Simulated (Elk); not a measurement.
An input for Elk 11.2.3 (patched build) (Ca3BiN (Pm-3m)):

```
tasks
  320

xctype
  22

rgkmax
  8.5

gmaxvr
  18.0

lmaxapw
  10

lmaxo
  8

nxlo
  2

lorbcnd
  .true.

autolinengy
  .true.

tshift
  .false.

ngridk
  4 4 4

vkloff
  0.05 0.15 0.25

nempty
  10

swidth
  0.00551

scissor
  0.02531

gmaxrf
  1.5

wplot
  200 100 0
  0.0 0.3688

optcomp
  1 1
  2 2
  3 3

fxctype
  3

sppath
  './'

avec
  9.2377371876 0.0000000000 0.0000000000
  0.0000000000 9.2377371876 0.0000000000
  0.0000000000 0.0000000000 9.2377371876

atoms
  3
  'Ca.in'
  3
  0.0000000000 0.5000000000 0.5000000000
  0.5000000000 0.0000000000 0.5000000000
  0.5000000000 0.5000000000 0.0000000000
  'Bi.in'
  1
  0.0000000000 0.0000000000 0.0000000000
  'N.in'
  1
  0.5000000000 0.5000000000 0.5000000000
```

```sh
OMP_NUM_THREADS=4 elk > log
```

**Question.** How long will it take on 4 threads of Arm Neoverse V1, shared host, and how much memory?

It took 76 s; on shared hardware allow 38 s to 2.5 min. Peak host memory was 0.41 GiB.

[Paths, hosts, dates, memory and timing lines, banners, echoed tables and standing remarks are left out of the program output.]

[Logs are printed without paths, hosts, clocks, repeated set-up lines and the standing remarks that a program may print on its own settings, such as how far it seeks lower states.]

[Runs of the session that timed out or met a known fault of the program may be left out.]

[Hosts, paths, dates, database ids (printed as entryN), source tags and the programs' standing remarks are cut or masked in the printed files.]
